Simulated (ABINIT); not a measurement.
# Quasiparticle gap of Rb2NaYF6 (Fm-3m) in ABINIT

Aim: the G0W0 gap of Rb2NaYF6 (Fm-3m) on PBEsol, step by step.

Main program and level: ABINIT 10.8.3; PBEsol and many-body steps on it, plane waves.

### 1. Starting point

It takes space group Fm-3m (No. 225, cubic). Conventional cell: a = 8.895 Å, b = 8.895 Å, c = 8.895 Å, α = 90.00°, β = 90.00°, γ = 90.00°. Nearest to Rb lie 12 F at 3.15 Å. Nearest to Na lie 6 F at 2.28 Å. Nearest to Y lie 6 F at 2.17 Å. F has 1 Y at 2.17 Å and 1 Na at 2.28 Å and 4 Rb at 3.15 Å nearest. Farther neighbours and most contacts between anions are not listed.

Coordinates:

```cif
data_structure
_symmetry_space_group_name_H-M 'P 1'
_symmetry_Int_Tables_number 1
_cell_length_a 6.2897
_cell_length_b 6.2897
_cell_length_c 6.2897
_cell_angle_alpha 60.000
_cell_angle_beta 60.000
_cell_angle_gamma 60.000
_cell_volume 175.95
loop_
_atom_site_label
_atom_site_type_symbol
_atom_site_fract_x
_atom_site_fract_y
_atom_site_fract_z
_atom_site_occupancy
Rb1 Rb 0.25000 0.25000 0.25000 1
Rb2 Rb 0.75000 0.75000 0.75000 1
Na3 Na 0.50000 0.50000 0.50000 1
Y4 Y 0.00000 0.00000 0.00000 1
F5 F 0.75600 0.24400 0.24400 1
F6 F 0.24400 0.75600 0.24400 1
F7 F 0.24400 0.75600 0.75600 1
F8 F 0.75600 0.24400 0.75600 1
F9 F 0.24400 0.24400 0.75600 1
F10 F 0.75600 0.75600 0.24400 1
```

The cell and positions come from the Crystallography Open Database and are kept as given unless a step says otherwise.

### 2. Ground state

This step: ABINIT 10.8.3; DFT, PBEsol, plane waves, norm-conserving pseudopotentials.

The ground-state density comes first.

Input file run.abi:

```
acell 3*1.0 Angstrom
rprim 
  -0.000000000000 4.447500000000 4.447500000000
  4.447500000000 -0.000000000000 4.447500000000
  4.447500000000 4.447500000000 -0.000000000000
ntypat 4
znucl 37 11 39 9
natom 10
typat 1 1 2 3 4 4 4 4 4 4
xred 
  0.250000000000 0.250000000000 0.250000000000
  0.750000000000 0.750000000000 0.750000000000
  0.500000000000 0.500000000000 0.500000000000
  0.000000000000 0.000000000000 0.000000000000
  0.756000000000 0.244000000000 0.244000000000
  0.244000000000 0.756000000000 0.244000000000
  0.244000000000 0.756000000000 0.756000000000
  0.756000000000 0.244000000000 0.756000000000
  0.244000000000 0.244000000000 0.756000000000
  0.756000000000 0.756000000000 0.244000000000
pp_dirpath "pseudos"
pseudos "Rb.upf, Na.upf, Y.upf, F.upf"
ecut 38
ngkpt 4 4 4
nshiftk 1
shiftk 0 0 0
kptopt 1
chksymbreak 0
nband 49
occopt 1
tolvrs 1e-08
nstep 60
prtwf 0
optforces 0
optstress 0
indata_prefix "in"
outdata_prefix "out"
tmpdata_prefix "tmp"
```

Started as:

```bash
OMP_NUM_THREADS=1 mpirun -n 4 abinit run.abi > log
```

Numbers of over 12 decimals in the logs are rounded to 6 here.

What it wrote:

```text
.Version 10.8.3 of ABINIT. v10.8.2 released Aug 2026.

 Symmetries : space group Fm -3 m (#225); Bravais cF (face-center cubic)
================================================================================
 Values of the parameters that define the memory need of the present run
     intxc =       0    ionmov =       0      iscf =       7    lmnmax =       6
     lnmax =       6     mgfft =      72  mpssoang =       3    mqgrid =    3001
     natom =      10  nloc_mem =       1    nspden =       1   nspinor =       1
    nsppol =       1      nsym =      48    n1xccc =    2501    ntypat =       4
    occopt =       1   xclevel =       2
-    mband =          49        mffmem =           1         mkmem =           2
       mpw =       13326          nfft =      373248          nkpt =           8
================================================================================
  Rough estimation (10% accuracy) of disk space for files :
================================================================================

--------------------------------------------------------------------------------
------------- Echo of variables that govern the present computation ------------
--------------------------------------------------------------------------------
 -outvars: echo values of preprocessed input variables --------
            acell      1.8897261259E+00  1.8897261259E+00  1.8897261259E+00 Bohr

      chksymbreak           0
             ecut      3.80000000E+01 Hartree
-          fftalg         312

              ixc     -116133
              kpt      0.00000000E+00  0.00000000E+00  0.00000000E+00
                       2.50000000E-01  0.00000000E+00  0.00000000E+00
                       5.00000000E-01  0.00000000E+00  0.00000000E+00
                       2.50000000E-01  2.50000000E-01  0.00000000E+00
                       5.00000000E-01  2.50000000E-01  0.00000000E+00
                      -2.50000000E-01  2.50000000E-01  0.00000000E+00
                       5.00000000E-01  5.00000000E-01  0.00000000E+00
                      -2.50000000E-01  5.00000000E-01  2.50000000E-01
         kptrlatt        4    0    0      0    4    0      0    0    4
          kptrlen      4.75433537E+01
P           mkmem           2
            natom          10
            nband          49
            ngfft          72      72      72
             nkpt           8
            nstep          60
             nsym          48
           ntypat           4
              occ      2.000000  2.000000  2.000000  2.000000  2.000000  2.000000
                       2.000000  2.000000  2.000000  2.000000  2.000000  2.000000
                       2.000000  2.000000  2.000000  2.000000  2.000000  2.000000
                       2.000000  2.000000  2.000000  2.000000  2.000000  2.000000
                       2.000000  2.000000  2.000000  2.000000  2.000000  2.000000
                       2.000000  2.000000  2.000000  2.000000  2.000000  2.000000
                       2.000000  2.000000  2.000000  2.000000  0.000000  0.000000
                       0.000000  0.000000  0.000000  0.000000  0.000000  0.000000
                       0.000000
        optforces           0
        optstress           0
            prtwf           0
            rprim     -0.0000000000E+00  4.4475000000E+00  4.4475000000E+00
                       4.4475000000E+00 -0.0000000000E+00  4.4475000000E+00
                       4.4475000000E+00  4.4475000000E+00 -0.0000000000E+00
          spgroup         225

           tolvrs      1.00000000E-08

             xred      2.5000000000E-01  2.5000000000E-01  2.5000000000E-01
                       7.5000000000E-01  7.5000000000E-01  7.5000000000E-01
[...]
znucl       37.00000   11.00000   39.00000    9.00000

================================================================================

 chkinp: Checking input parameters for consistency.

================================================================================
== DATASET  1 ==================================================================
-   mpi_nproc: 4, omp_nthreads: 1 (-1 if OMP is not activated)

--- !DatasetInfo
iteration_state: {dtset: 1, }
dimensions: {natom: 10, nkpt: 8, mband: 49, nsppol: 1, nspinor: 1, nspden: 1, mpw: 13326, }
cutoff_energies: {ecut:  38.0, pawecutdg:  -1.0, }
electrons: {nelect:   8.00000000E+01, charge:   0.00000000E+00, occopt:   1.00000000E+00, tsmear:   1.00000000E-02, }

 Real(R)+Recip(G) space primitive vectors, cartesian coordinates (Bohr,Bohr^-1):
 R(1)=  0.0000000  8.4045569  8.4045569  G(1)= -0.0594915  0.0594915  0.0594915
 R(2)=  8.4045569  0.0000000  8.4045569  G(2)=  0.0594915 -0.0594915  0.0594915
 R(3)=  8.4045569  8.4045569  0.0000000  G(3)=  0.0594915  0.0594915 -0.0594915
 Unit cell volume ucvol=  1.1873383E+03 bohr^3
 Angles (23,13,12)=  6.00000000E+01  6.00000000E+01  6.00000000E+01 degrees

 getcut: wavevector=  0.0000  0.0000  0.0000  ngfft=  72  72  72
         ecut(hartree)=     38.000   => boxcut(ratio)=   2.18296

--- Pseudopotential description ------------------------------------------------
- Rb Generated using ONCVPSP code by D. R. Hamann
- 37.00000   9.00000  180301                  znucl, zion, pspdat
12 -116133 2 -1 2280                          pspcod,pspxc,lmax,lloc,mmax
     nproj     2     2     2
  pspatm : epsatm=   34.48401057
[...]
12 -116133 2 -1 832                           pspcod,pspxc,lmax,lloc,mmax
     nproj     2     2     1
  pspatm : epsatm=    4.89824381
         --- l  ekb(1:nproj) -->
[...]
2   -2.394754
 pspatm: atomic psp has been read  and splines computed

   1.00987662E+04                                ecore*ucvol(ha*bohr**3)
--------------------------------------------------------------------------------

_setup2: Arith. and geom. avg. npw (full set) are   13286.328   13286.298

================================================================================

--- !BeginCycle
iteration_state: {dtset: 1, }
solver: {iscf: 7, nstep: 60, nline: 4, wfoptalg: 0, }
tolerances: {tolvrs: 1.00E-08, }

     iter   Etot(hartree)      deltaE(h)  residm     vres2
 ETOT  1  -287.89293507034    -2.879E+02 2.346E-01 1.765E+03
 ETOT  2  -288.35036796861    -4.574E-01 5.372E-02 8.334E+02
 ETOT  3  -288.54197975879    -1.916E-01 8.407E-03 1.869E+02
 ETOT  4  -288.56255744564    -2.058E-02 8.225E-03 5.749E+00
 ETOT  5  -288.56293817782    -3.807E-04 1.274E-03 1.035E+00
 ETOT  6  -288.56304593107    -1.078E-04 1.161E-03 1.626E-01
 ETOT  7  -288.56305041749    -4.486E-06 5.019E-04 2.811E-02
 ETOT  8  -288.56305275140    -2.334E-06 3.634E-04 5.115E-04
 ETOT  9  -288.56305278497    -3.356E-08 1.874E-04 1.492E-05
 ETOT 10  -288.56305278538    -4.101E-10 1.263E-04 1.017E-06
 ETOT 11  -288.56305278541    -3.615E-11 6.559E-05 2.390E-08
 ETOT 12  -288.56305278544    -3.172E-11 4.264E-05 1.555E-09

 At SCF step   12       vres2   =  1.55E-09 < tolvrs=  1.00E-08 =>converged.

--- !ResultsGS
iteration_state: {dtset: 1, }
comment   : Summary of ground state results
lattice_vectors:
- [ -0.0000000,   8.4045569,   8.4045569, ]
- [  8.4045569,  -0.0000000,   8.4045569, ]
- [  8.4045569,   8.4045569,  -0.0000000, ]
lattice_lengths: [  11.88584,   11.88584,   11.88584, ]
lattice_angles: [ 60.000,  60.000,  60.000, ] # degrees, (23, 13, 12)
lattice_volume:   1.1873383E+03
convergence: {deltae: -3.172E-11, res2:  1.555E-09, residm:  4.264E-05, diffor:  0.000E+00, }
etotal    :  -2.88563053E+02
entropy   :   0.00000000E+00
fermie    :  -4.57028365E-02
cartesian_stress_tensor: null
pressure_GPa: null
xred      :
- [  2.5000E-01,   2.5000E-01,   2.5000E-01, Rb]
- [  7.5000E-01,   7.5000E-01,   7.5000E-01, Rb]
- [  5.0000E-01,   5.0000E-01,   5.0000E-01, Na]
- [  0.0000E+00,   0.0000E+00,   0.0000E+00,  Y]
- [  7.5600E-01,   2.4400E-01,   2.4400E-01,  F]
- [  2.4400E-01,   7.5600E-01,   2.4400E-01,  F]
- [  2.4400E-01,   7.5600E-01,   7.5600E-01,  F]
- [  7.5600E-01,   2.4400E-01,   7.5600E-01,  F]
- [  2.4400E-01,   2.4400E-01,   7.5600E-01,  F]
- [  7.5600E-01,   7.5600E-01,   2.4400E-01,  F]
cartesian_forces: null
force_length_stats: {min: null, max: null, mean: null, }

 Integrated electronic density in atomic spheres:
 ------------------------------------------------
 Atom  Sphere_radius  Integrated_density
[...]
================================================================================

 ----iterations are completed or convergence reached----

 Mean square residual over all n,k,spin=   14.136E-08; max=  42.638E-06
 reduced coordinates (array xred) for   10 atoms
[...]
0.244000000000      0.756000000000      0.244000000000
       0.244000000000      0.756000000000      0.756000000000
       0.756000000000      0.244000000000      0.756000000000
       0.244000000000      0.244000000000      0.756000000000
       0.756000000000      0.756000000000      0.244000000000
 rms dE/dt=  0.0000E+00; max dE/dt=  0.0000E+00; dE/dt below (all hartree)
    1       0.000000000000      0.000000000000      0.000000000000
    2       0.000000000000      0.000000000000      0.000000000000
    3       0.000000000000      0.000000000000      0.000000000000
    4       0.000000000000      0.000000000000      0.000000000000
    5       0.000000000000      0.000000000000      0.000000000000
    6       0.000000000000      0.000000000000      0.000000000000
    7       0.000000000000      0.000000000000      0.000000000000
    8       0.000000000000      0.000000000000      0.000000000000
    9       0.000000000000      0.000000000000      0.000000000000
   10       0.000000000000      0.000000000000      0.000000000000

 cartesian coordinates (angstrom) at end:
[...]
6      4.447500     2.170380     4.447500
    7      6.724620     4.447500     4.447500
    8      4.447500     6.724620     4.447500
    9      4.447500     4.447500     2.170380
   10      4.447500     4.447500     6.724620
 length scales=  1.889726125908  1.889726125908  1.889726125908 bohr
              =  1.000000000000  1.000000000000  1.000000000000 angstroms
 prteigrs : about to open file out_EIG
 Fermi (or HOMO) energy (hartree) =  -0.04570   Average Vxc (hartree)=  -0.33228
 Eigenvalues (hartree) for nkpt=   8  k points:
 kpt#   1, nband= 49, wtk=  0.01563, kpt=  0.0000  0.0000  0.0000 (reduced coord)
  -1.74077   -1.43588   -0.88064   -0.87928   -0.77917   -0.77917   -0.77917   -0.74580
  -0.74283   -0.74283   -0.71615   -0.71615   -0.71615   -0.66316   -0.66316   -0.66316
  -0.30223   -0.30223   -0.30223   -0.29539   -0.29539   -0.29539   -0.11228   -0.09688
  -0.09688   -0.08833   -0.08833   -0.08833   -0.07480   -0.07480   -0.07480   -0.06085
  -0.06085   -0.06085   -0.05177   -0.05177   -0.05177   -0.04570   -0.04570   -0.04570
   0.19397    0.26020    0.26020    0.26020    0.28795    0.28795    0.31193    0.31193
   0.31193
 prteigrs : prtvol=0 or 1, do not print more k-points.

--- !EnergyTerms
iteration_state     : {dtset: 1, }
comment             : Components of total free energy in Hartree
kinetic             :  1.50710448277996E+02
hartree             :  8.67310074866129E+01
xc                  : -6.14273616473355E+01
Ewald energy        : -1.78875740395836E+02
psp_core            :  8.50538253472806E+00
local_psp           : -2.65639753158745E+02
non_local_psp       : -2.85670358828637E+01
total_energy        : -2.88563052785443E+02
total_energy_eV     : -7.85220068566410E+03
band_energy         : -3.34830835464412E+01

== END DATASET(S) ==============================================================
================================================================================

 -outvars: echo values of variables after computation  --------
           etotal     -2.8856305279E+02
            nband          49
             nkpt           8
          spgroup         225
 [... the other variables as echoed above ...]

 Calculation completed.
```

Elapsed: 98 s, on 4 MPI ranks of Arm Neoverse V1, shared host; peak memory 0.79 GiB; 6.5 min of CPU time.

Numbers from this step:

```
total energy               : -7852.2007 eV
gap                        : 6.522 eV
k of the valence top       : 0, 0, 0
k of the conduction bottom : 0, 0, 0
least direct gap           : 6.522 eV
```

The gap is direct, at Γ.

(Continued in part 2 of 3.)

[Paths, hosts, dates, memory and timing lines, banners, echoed tables and standing remarks are left out of the program output.]

[Logs are printed without paths, hosts, clocks, repeated set-up lines and the standing remarks that a program may print on its own settings, such as how far it seeks lower states.]

[Runs of the session that timed out or met a known fault of the program may be left out.]

[Hosts, paths, dates, database ids (printed as entryN), source tags and the programs' standing remarks are cut or masked in the printed files.]

[G0W0 gaps are taken among the corrected bands and points alone; a level outside them can change the order at an edge.]

[Where the unnamed code stands beside ABINIT at settings called matched, ABINIT's density can come from a denser mesh and the files from another edition; pairs whose starting gaps differed by over 0.03 eV were left out, so agreement reads better than it is.]
